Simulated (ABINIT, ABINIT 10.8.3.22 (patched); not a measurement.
## Excitons of BaTe (Fm-3m): kernels and approximations

Aim: the absorption spectrum of BaTe (Fm-3m) with electron-hole interaction, and what each part of the kernel does.

Program: ABINIT 10.8.3.22 (patched build). Level of theory: PBE and many-body steps on it, plane waves. Results are calculated unless marked as measured.

The database entry behind the starting cell differs from later determinations by our own check (about 0.2 % short), so it need not match the best structure at ambient conditions.

## Step 1: Set-up

It takes space group Fm-3m (No. 225, cubic). Conventional cell: a = 6.986 Å, b = 6.986 Å, c = 6.986 Å, α = 90.00°, β = 90.00°, γ = 90.00°. Ba has 6 Te at 3.49 Å nearest. Nearest to Te lie 6 Ba at 3.49 Å. Farther neighbours and most contacts between anions are not listed.

The cell and positions come from the Crystallography Open Database and are kept as given unless a step says otherwise. Spin-orbit coupling is left out unless a step names it.

## Step 2: Empty states on the mesh, 2×2×2 mesh, 58 bands

This step: ABINIT 10.8.3.22 (patched build); DFT, PBE, plane waves, norm-conserving pseudopotentials.

The sums over transitions need many empty states on a uniform mesh; this step solves for them.

Input file run.abi:

```
acell 3*1.0 Angstrom
rprim 
  -0.000000000000 3.493000000000 3.493000000000
  3.493000000000 -0.000000000000 3.493000000000
  3.493000000000 3.493000000000 -0.000000000000
ntypat 2
znucl 56 52
natom 2
typat 1 2
xred 
  0.000000000000 0.000000000000 0.000000000000
  0.500000000000 0.500000000000 0.500000000000
pp_dirpath "pseudos"
pseudos "Ba.upf, Te.upf"
ecut 34
ngkpt 2 2 2
nshiftk 1
shiftk 0 0 0
kptopt 1
chksymbreak 0
iscf -2
irdden 1
istwfk *1
nband 58
nbdbuf 4
tolwfr 1e-09
nstep 60
prtvol 0
indata_prefix "in"
outdata_prefix "out"
tmpdata_prefix "tmp"
```

Command:

```bash
$ abinit run.abi > log
```

Numbers of over 12 decimals in the logs are rounded to 6 here.

The program printed:

```text
.Version 10.8.3.22 of ABINIT. v10.8.2 released Aug 2026.

 Symmetries : space group Fm -3 m (#225); Bravais cF (face-center cubic)
[... echo of the input left out ...]
== DATASET  1 ==================================================================
-   mpi_nproc: 1, omp_nthreads: -1 (-1 if OMP is not activated)

--- !DatasetInfo
iteration_state: {dtset: 1, }
dimensions: {natom: 2, nkpt: 3, mband: 58, nsppol: 1, nspinor: 1, nspden: 1, mpw: 5577, }
cutoff_energies: {ecut:  34.0, pawecutdg:  -1.0, }
[...]
0.99575    1.00023    1.00023    1.00023    1.02058    1.02058    1.02058    1.10845
   1.13993    1.14615    1.14615    1.14615    1.21687    1.21687    1.21687    1.22117
   1.22117    1.22117
 prteigrs : prtvol=0 or 1, do not print more k-points.

== END DATASET(S) ==============================================================
================================================================================

 -outvars: echo values of variables after computation  --------
            nband          58
             nkpt           3
          spgroup         225
 [... the other variables as echoed above ...]

 Calculation completed.
```

The job ended after 26 s (1 MPI rank of Intel Xeon Platinum 8488C (Sapphire Rapids), shared host; peak memory 0.08 GiB).

Numbers from this step:

```yaml
gap: 1.541 eV
k_of_the_valence_top: 0, 0, 0
k_of_the_conduction_bottom: 0.5, 0.5, 0
least_direct_gap: 1.914 eV
k_points_computed: 3
lowest_point_of_the_top_converged_band_above_the_valence_top: 29.48 eV
```

On this mesh the gap is 1.541 eV.

The density comes from a self-consistent run that is not shown.

## Step 3: Screening, 2×2×2 mesh, 54 bands, screening to 98 eV

The RPA dielectric matrix is built and inverted for each q.

This step: RPA screening on PBE, plane waves, norm-conserving pseudopotentials.

Edit run.abi of step 2 so:

```diff
@@ -20,10 +20,11 @@
 chksymbreak 0
-iscf -2
-irdden 1
 istwfk *1
-nband 58
-nbdbuf 4
-tolwfr 1e-09
-nstep 60
-prtvol 0
+occopt 1
+irdwfk 1
+optdriver 3
+nband 54
+ecuteps 3.6
+inclvkb 2
+awtr 1
+symchi 1
 indata_prefix "in"
```

Command:

```bash
$ abinit run.abi > log
```

The program printed:

```text
.Version 10.8.3.22 of ABINIT. v10.8.2 released Aug 2026.

 Symmetries : space group Fm -3 m (#225); Bravais cF (face-center cubic)
[... echo of the input left out ...]
== DATASET  1 ==================================================================
-   mpi_nproc: 1, omp_nthreads: -1 (-1 if OMP is not activated)

--- !DatasetInfo
iteration_state: {dtset: 1, }
dimensions: {natom: 2, nkpt: 3, mband: 54, nsppol: 1, nspinor: 1, nspden: 1, mpw: 5577, }
cutoff_energies: {ecut:  34.0, pawecutdg:  -1.0, }
[...]
--------------------------------------------------------------------------------
[... chi0 elements left out ...]
 For q-point:  0.000010 0.000020 0.000030
  dielectric constant =  11.4393
  dielectric constant without local fields =  13.8371

  Average fulfillment of the sum rule on Im[epsilon] for q-point    1 :     50.40  [%]
[... wings left out ...]
  q-point number  2        q = ( 0.500000, 0.000000, 0.000000) [r.l.u.]
--------------------------------------------------------------------------------
[... chi0 elements left out ...]
  Average fulfillment of the sum rule on Im[epsilon] for q-point    2 :     60.04  [%]

 [... 1 further q-points ...]
```

It took 6.7 s on 1 MPI rank; peak memory 0.19 GiB.

Numbers from this step:

| Item | Value |
| --- | --- |
| ε∞ with local fields, on this mesh, along the program's q direction | 11.44 |
| the same without local fields | 13.84 |
| plasma frequency | 20.51 eV |
| plane waves in the screening matrix | 169 |

Local fields lower ε∞ by 17 %. On a Γ-centred mesh this coarse the value itself is usually too large, while a short band sum pulls it down.

## Step 4: Self-energy, 2×2×2 mesh, 54 bands, screening to 98 eV

The self-energy is evaluated for the states that the input lists, and the levels follow from it, in one-shot runs by the linearised quasiparticle equation.

This step: G0W0 on PBE, plane waves, norm-conserving pseudopotentials.

Edit run.abi of step 3 so:

```diff
@@ -23,8 +23,17 @@
 irdwfk 1
-optdriver 3
+optdriver 4
 nband 54
+gwcalctyp 0
+ecutsigx 34
+symsigma 1
+nkptgw 2
+kptgw 
+  0.0000000000 0.0000000000 0.0000000000
+  0.5000000000 0.5000000000 0.0000000000
+bdgw 
+  11 17
+  12 15
 ecuteps 3.6
-inclvkb 2
-awtr 1
-symchi 1
+irdscr 1
+ppmodel 1
 indata_prefix "in"
```

Command:

```bash
$ abinit run.abi > log
```

The program printed:

```text
.Version 10.8.3.22 of ABINIT. v10.8.2 released Aug 2026.

 Symmetries : space group Fm -3 m (#225); Bravais cF (face-center cubic)
[... echo of the input left out ...]
== DATASET  1 ==================================================================
-   mpi_nproc: 1, omp_nthreads: -1 (-1 if OMP is not activated)

--- !DatasetInfo
iteration_state: {dtset: 1, }
dimensions: {natom: 2, nkpt: 3, mband: 54, nsppol: 1, nspinor: 1, nspden: 1, mpw: 5577, }
cutoff_energies: {ecut:  34.0, pawecutdg:  -1.0, }
[...]
Band     E0 <VxcDFT>   SigX SigC(E0)      Z dSigC/dE  Sig(E)    E-E0       E
[...]
14   5.177  -7.544  -3.643  -3.222   0.818  -0.222  -6.989   0.555   5.731
       15   8.114 -10.441  -5.557  -3.372   0.820  -0.220  -9.201   1.240   9.354

== END DATASET(S) ==============================================================
================================================================================

 -outvars: echo values of variables after computation  --------
           etotal      0.0000000000E+00
            nband          54
             nkpt           3
          spgroup         225
 [... the other variables as echoed above ...]

 Calculation completed.
```

It took 6.3 s on 1 MPI rank; peak memory 0.24 GiB.

Numbers from this step:

```yaml
g0w0_gap_on_the_points_computed: 2.626 eV
starting_gap_on_the_mesh: 1.541 eV
k_of_the_valence_top: 0, 0, 0
k_of_the_conduction_bottom: 0.5, 0.5, 0
least_direct_g0w0_gap_on_the_computed_points: 3.013 eV
```

The gap on the mesh goes from 1.54 eV to 2.63 eV, a correction of +1.09 eV.

The gap opens by 1.085 eV; the next steps shift the empty bands rigidly by 1.085 eV.

## Step 5: Excitons

Light makes an electron and a hole together. The Bethe-Salpeter equation adds their screened attraction and their exchange, in a window of bands around the gap.

This step: Bethe-Salpeter equation on PBE with a scissors shift, plane waves, norm-conserving pseudopotentials.

Edit run.abi of step 4 so:

```diff
@@ -23,17 +23,17 @@
 irdwfk 1
-optdriver 4
-nband 54
-gwcalctyp 0
-ecutsigx 34
-symsigma 1
-nkptgw 2
-kptgw 
-  0.0000000000 0.0000000000 0.0000000000
-  0.5000000000 0.5000000000 0.0000000000
-bdgw 
-  11 17
-  12 15
+optdriver 99
+bs_calctype 1
+mbpt_sciss 1.085 eV
+bs_loband 11
+nband 19
+bs_exchange_term 1
+bs_coulomb_term 11
+bs_coupling 0
+bs_algorithm 1
+bs_freq_mesh 0 9 0.05 eV
+zcut 0.15 eV
 ecuteps 3.6
+ecutwfn 17
+inclvkb 2
 irdscr 1
-ppmodel 1
 indata_prefix "in"
```

Command:

```bash
$ abinit run.abi > log
```

The program printed:

```text
.Version 10.8.3.22 of ABINIT. v10.8.2 released Aug 2026.

 Symmetries : space group Fm -3 m (#225); Bravais cF (face-center cubic)
[... echo of the input left out ...]
== DATASET  1 ==================================================================
-   mpi_nproc: 1, omp_nthreads: -1 (-1 if OMP is not activated)

--- !DatasetInfo
iteration_state: {dtset: 1, }
dimensions: {natom: 2, nkpt: 3, mband: 19, nsppol: 1, nspinor: 1, nspden: 1, mpw: 1964, }
cutoff_energies: {ecut:  17.0, pawecutdg:  -1.0, }
electrons: {nelect:   2.60000000E+01, charge:   0.00000000E+00, occopt:   1.00000000E+00, tsmear:   1.00000000E-02, }

 Exciton: Calculation of dielectric properties by solving the Bethe-Salpeter equation
 in frequency domain and reciprocal space on a transitions basis set.
 Based on a program developed by L. Reining, V. Olevano, F. Sottile,
 S. Albrecht, and G. Onida. Incorporated in ABINIT by M. Giantomassi.

.Using double precision arithmetic ; gwpc =  8

[... cell and pseudopotentials left out ...]
--------------------------------------------------------------------------------

 ==== K-mesh for the wavefunctions ====
 Number of points in the irreducible wedge :     3
[... list of points left out ...]
 Together with 48 symmetry operations and time-reversal symmetry
 yields     8 points in the full Brillouin Zone.

 ==== Q-mesh for the screening function ====
 Number of points in the irreducible wedge :     3
[... list of points left out ...]
 Together with 48 symmetry operations and time-reversal symmetry
 yields     8 points in the full Brillouin Zone.

 vcoul_init : cutoff-mode = AUXILIARY_FUNCTION
 q-points for optical limit:   1
     1)      0.000010    0.000020    0.000030
 setmesh: FFT mesh size selected  =    25x   25x   25
          total number of points  =        15625

 ==== Fundamental parameters for the solution of the Bethe-Salpeter equation: ====
 Algorithm: Direct diagonalization.
 Dimension of the v, W matrices,  npweps  = 169
 Cutoff for the wavefunctions,    npwwfn  = 1917
 Number of k-points in the IBZ,   nkibz   = 3
 Highest empty band included,     nband   = 19
 === Spin UP ===
 Number of resonant transitions          144
 Lowest occupied state                   11
 Highest occupied state                  13
 Lowest unoccupied state                 14
 Highest unoccupied state                19
 Minimum frequency [eV]           Emin    =   0.00
 Maximum frequency [eV]           Emax    =   9.00
 Frequency step [eV]              dE      =   0.05
 Lorentzian broadening [eV]       eta     =   0.15
 RPA L0 with KS energies and KS wavefunctions
 Scissors operator energy [eV] =          1.08
 Local fields effects (v term) included
 Excitonic effects (W term) included
 Full W_GG' included
 W is read from an external SCR file
 Resonant-only calculation (Hermitian case)

 Calculating epsilon_Macro(q-->0,w), along the following directions:
 q = (  1.213073  0.000000  0.000000) [r.l.u.]
 q = (  0.000000  1.213073  0.000000) [r.l.u.]
 q = (  0.000000  0.000000  1.213073) [r.l.u.]
 q = (  0.000000  1.050552  1.050552) [r.l.u.]
 q = (  1.050552  0.000000  1.050552) [r.l.u.]
 q = (  1.050552  1.050552  0.000000) [r.l.u.]
 Number of electrons calculated from density =   25.8915; Expected =   26.0000
 average of density, n =  0.045013
 r_s =    1.7439
 omega_plasma =   20.4655 [eV]

. Writing resonant excitonic Hamiltonian on file out_BSR; file size=   0.00 [Gb].
 Direct diagonalization of the resonant excitonic Hamiltonian, Matrix size= 144
. Using LAPACK sequential version.
 Excitonic eigenvalues in eV up to n=   32
   2.67847   2.67951   2.67952   2.73491   2.76279   2.76280   3.41201   3.41716
   3.52687   3.71420   3.71462   3.71462   3.74978   3.75042   3.75042   3.76526
   3.77913   3.78743   3.81828   3.81828   3.82154   4.34117   4.34706   4.34707
   4.43492   4.44416   4.44416   5.64853   5.64853   5.66604   5.70477   5.70769

 First excitonic eigenvalue=    2.68 [eV]
 Last  excitonic eigenvalue=   10.03 [eV]

 GW  direct gap       3.00  0.00 [eV]
 EXC direct gap       2.68  0.00 [eV]
 EXC binding energy   0.32  0.00 [eV]

 Excitonic eigenvalues up to the GW energy gap [eV]
  1 (  2.68  0.00)
  2 (  2.68  0.00)
  3 (  2.68  0.00)
  4 (  2.73  0.00)
  5 (  2.76  0.00)
  6 (  2.76  0.00)

 Macroscopic dielectric function:
 omega [eV] <KS_RPA_nlf>  <GW_RPA_nlf>  <BSE>
   0.0000  13.2718   0.0000   9.9019   0.0000  10.6322   0.0000
   0.0500  13.2764   0.0282   9.9034   0.0088  10.6341   0.0115
   0.1000  13.2902   0.0565   9.9078   0.0177  10.6398   0.0230
   0.1500  13.3134   0.0853   9.9151   0.0265  10.6493   0.0346
   0.2000  13.3460   0.1146   9.9253   0.0355  10.6627   0.0464
   0.2500  13.3883   0.1446   9.9386   0.0445  10.6799   0.0582
   0.3000  13.4405   0.1757   9.9548   0.0537  10.7011   0.0703
   0.3500  13.5031   0.2080   9.9741   0.0630  10.7263   0.0825
   0.4000  13.5763   0.2418   9.9965   0.0725  10.7557   0.0951
   0.4500  13.6608   0.2774  10.0220   0.0821  10.7891   0.1079

 Writing KS-RPA macroscopic dielectric function without local fields to file: out_RPA_NLF_MDF
 Writing GW-RPA macroscopic dielectric function without local fields to file: out_GW_NLF_MDF
 Writing EXC Macroscopic dielectric function to file: out_EXC_MDF

== END DATASET(S) ==============================================================
================================================================================

 -outvars: echo values of variables after computation  --------
           etotal      0.0000000000E+00
            nband          19
             nkpt           3
          spgroup         225
 [... the other variables as echoed above ...]

 Calculation completed.
```

The job ended after 3.9 s (1 MPI rank; peak memory 0.09 GiB).

This step gave:

| Property | Result |
| --- | --- |
| direct gap of the transition levels | 2.999 eV |
| transitions in the window | 144 |
| first strong exciton (over a fiftieth of the strongest listed) | 2.680 eV |
| lowest state | 2.678 eV |
| binding of the lowest state below the direct gap | 0.3209 eV |
| Coulomb term of one mesh cell | 0.4062 eV |

The binding is 0.79 times the screened Coulomb term of one mesh cell (0.41 eV), so it is not shown settled.

The lowest state lies at 2.678 eV, 0.321 eV under the direct gap.

Lines within 3 meV are set at the lowest of them, and the highest group, which the list may cut short, is left out. Exciton lines, with heights relative to the strongest:

```csv
position (eV),lines merged,"oscillator strength, relative"
2.679,3,3.9
2.735,1,45
2.763,2,77
3.412,1,0.0
3.417,1,0.0
3.527,1,0.0
3.714,3,100
3.750,3,0.5
```

The ε₂ has structure finer than the step of the table below, so its rows give means over 0.25 eV, whole bins alone (the curve runs from 0 to 9 eV). Peaks (eV: height): BSE 2.750: 33.6, 3.700: 28.6, 4.450: 21.9, 5.850: 25.3, 7.600: 7.78; no electron-hole interaction 3.000: 32.4, 4.050: 29.8, 4.650: 18.8, 6.150: 22.3, 7.850: 8.07; Kohn-Sham, no shift 1.900: 32.0, 2.950: 29.8, 3.600: 18.6, 5.050: 22.3, 6.750: 7.94, 8.050: 7.66.

Mean over the three Cartesian directions of q; broadening 0.15 eV; transition window only. Limits: finite bands, cutoff and mesh; exchange with frozen shells missing; no spin-orbit coupling; coarse k mesh; exciton not shown settled in the k mesh. ε₂ against photon energy; means over each step:

```csv
photon energy (eV),BSE,no electron-hole interaction,"Kohn-Sham, no shift"
0.25,0.0585,0.0447,0.146
0.50,0.122,0.0923,0.318
0.75,0.196,0.147,0.559
1.00,0.289,0.212,0.961
1.25,0.417,0.298,1.80
1.50,0.610,0.417,4.32
1.75,0.936,0.597,16.5
2.00,1.59,0.905,23.4
2.25,3.31,1.52,7.38
2.50,10.7,3.15,5.41
2.75,27.8,10.2,13.0
3.00,11.6,26.6,24.0
3.25,6.09,10.8,10.4
3.50,12.1,5.29,14.8
3.75,23.8,8.62,10.0
4.00,9.96,24.1,3.65
4.25,11.6,13.7,2.87
4.50,17.2,11.9,4.49
4.75,5.75,14.0,13.4
5.00,3.01,4.74,21.0
5.25,3.25,2.90,16.4
5.50,7.42,3.57,7.66
5.75,20.6,9.15,3.91
6.00,15.3,19.9,3.38
6.25,5.56,18.8,3.60
6.50,3.82,10.9,3.74
6.75,4.38,4.41,6.90
7.00,4.12,3.43,3.80
7.25,3.66,3.70,1.46
7.50,6.43,3.42,1.14
7.75,4.59,5.93,2.00
8.00,1.58,5.41,5.98
8.25,0.961,1.89,3.43
8.50,1.01,1.15,1.01
8.75,2.02,1.49,0.498
```

## Step 6: Triplet (no exchange term)

Edit run.abi of step 5 so:

```diff
@@ -28,3 +28,3 @@
 nband 19
-bs_exchange_term 1
+bs_exchange_term 0
 bs_coulomb_term 11
@@ -32,3 +32,3 @@
 bs_algorithm 1
-bs_freq_mesh 0 9 0.05 eV
+bs_freq_mesh 0 7 0.05 eV
 zcut 0.15 eV
```

Command:

```bash
$ abinit run.abi > log
```

The program printed:

```text
.Version 10.8.3.22 of ABINIT. v10.8.2 released Aug 2026.

 Symmetries : space group Fm -3 m (#225); Bravais cF (face-center cubic)
[... echo of the input left out ...]
== DATASET  1 ==================================================================
-   mpi_nproc: 1, omp_nthreads: -1 (-1 if OMP is not activated)

--- !DatasetInfo
iteration_state: {dtset: 1, }
dimensions: {natom: 2, nkpt: 3, mband: 19, nsppol: 1, nspinor: 1, nspden: 1, mpw: 1964, }
cutoff_energies: {ecut:  17.0, pawecutdg:  -1.0, }
electrons: {nelect:   2.60000000E+01, charge:   0.00000000E+00, occopt:   1.00000000E+00, tsmear:   1.00000000E-02, }

 Exciton: Calculation of dielectric properties by solving the Bethe-Salpeter equation
 in frequency domain and reciprocal space on a transitions basis set.
 Based on a program developed by L. Reining, V. Olevano, F. Sottile,
 S. Albrecht, and G. Onida. Incorporated in ABINIT by M. Giantomassi.

.Using double precision arithmetic ; gwpc =  8

[... cell and pseudopotentials left out ...]
--------------------------------------------------------------------------------

 ==== K-mesh for the wavefunctions ====
 Number of points in the irreducible wedge :     3
[... list of points left out ...]
 Together with 48 symmetry operations and time-reversal symmetry
 yields     8 points in the full Brillouin Zone.

 ==== Q-mesh for the screening function ====
 Number of points in the irreducible wedge :     3
[... list of points left out ...]
 Together with 48 symmetry operations and time-reversal symmetry
 yields     8 points in the full Brillouin Zone.

 vcoul_init : cutoff-mode = AUXILIARY_FUNCTION
 q-points for optical limit:   1
     1)      0.000010    0.000020    0.000030
 setmesh: FFT mesh size selected  =    25x   25x   25
[...]
average of density, n =  0.045013
 r_s =    1.7439
 omega_plasma =   20.4655 [eV]

. Writing resonant excitonic Hamiltonian on file out_BSR; file size=   0.00 [Gb].
 Direct diagonalization of the resonant excitonic Hamiltonian, Matrix size= 144
. Using LAPACK sequential version.
 Excitonic eigenvalues in eV up to n=   32
   2.55728   2.59359   2.59360   2.63631   2.66156   2.66157   3.30611   3.41175
   3.43632   3.63422   3.63422   3.63551   3.70426   3.70426   3.73258   3.73378
   3.73727   3.73727   3.74142   3.77364   3.77731   4.22885   4.24574   4.24574
   4.31264   4.32004   4.32004   5.54204   5.54205   5.54624   5.64327   5.64328

 First excitonic eigenvalue=    2.56 [eV]
 Last  excitonic eigenvalue=   10.02 [eV]

 GW  direct gap       3.00  0.00 [eV]
 EXC direct gap       2.56  0.00 [eV]
 EXC binding energy   0.44  0.00 [eV]

 Excitonic eigenvalues up to the GW energy gap [eV]
  1 (  2.56  0.00)
  2 (  2.59  0.00)
  3 (  2.59  0.00)
  4 (  2.64  0.00)
  5 (  2.66  0.00)
  6 (  2.66  0.00)

 Macroscopic dielectric function:
 omega [eV] <KS_RPA_nlf>  <GW_RPA_nlf>  <BSE>
   0.0000  13.2718   0.0000   9.9019   0.0000  12.0202  -0.0000
   0.0500  13.2764   0.0282   9.9034   0.0088  12.0229   0.0164
   0.1000  13.2902   0.0565   9.9078   0.0177  12.0310   0.0328
[...]
0.4000  13.5763   0.2418   9.9965   0.0725  12.1964   0.1364
   0.4500  13.6608   0.2774  10.0220   0.0821  12.2444   0.1551

 Writing KS-RPA macroscopic dielectric function without local fields to file: out_RPA_NLF_MDF
 Writing GW-RPA macroscopic dielectric function without local fields to file: out_GW_NLF_MDF
 Writing EXC Macroscopic dielectric function to file: out_EXC_MDF

== END DATASET(S) ==============================================================
================================================================================

 -outvars: echo values of variables after computation  --------
           etotal      0.0000000000E+00
            nband          19
             nkpt           3
          spgroup         225
 [... the other variables as echoed above ...]

 Calculation completed.
```

Elapsed: 3.9 s, on 1 MPI rank; peak memory 0.09 GiB.

The lowest triplet lies at 2.557 eV; without spin-orbit coupling triplets are dark, so no spectrum is read.

[end of part 1 of 3]

[Paths, hosts, dates, memory and timing lines, banners, echoed tables and standing remarks are left out of the program output.]

[Logs are printed without paths, hosts, clocks, repeated set-up lines and the standing remarks that a program may print on its own settings, such as how far it seeks lower states.]

[Runs of the session that timed out or met a known fault of the program may be left out.]

[Hosts, paths, dates, database ids (printed as entryN), source tags and the programs' standing remarks are cut or masked in the printed files.]

[G0W0 gaps are taken among the corrected bands and points alone; a level outside them can change the order at an edge.]

[Where the unnamed code stands beside ABINIT at settings called matched, ABINIT's density can come from a denser mesh and the files from another edition; pairs whose starting gaps differed by over 0.03 eV were left out, so agreement reads better than it is.]
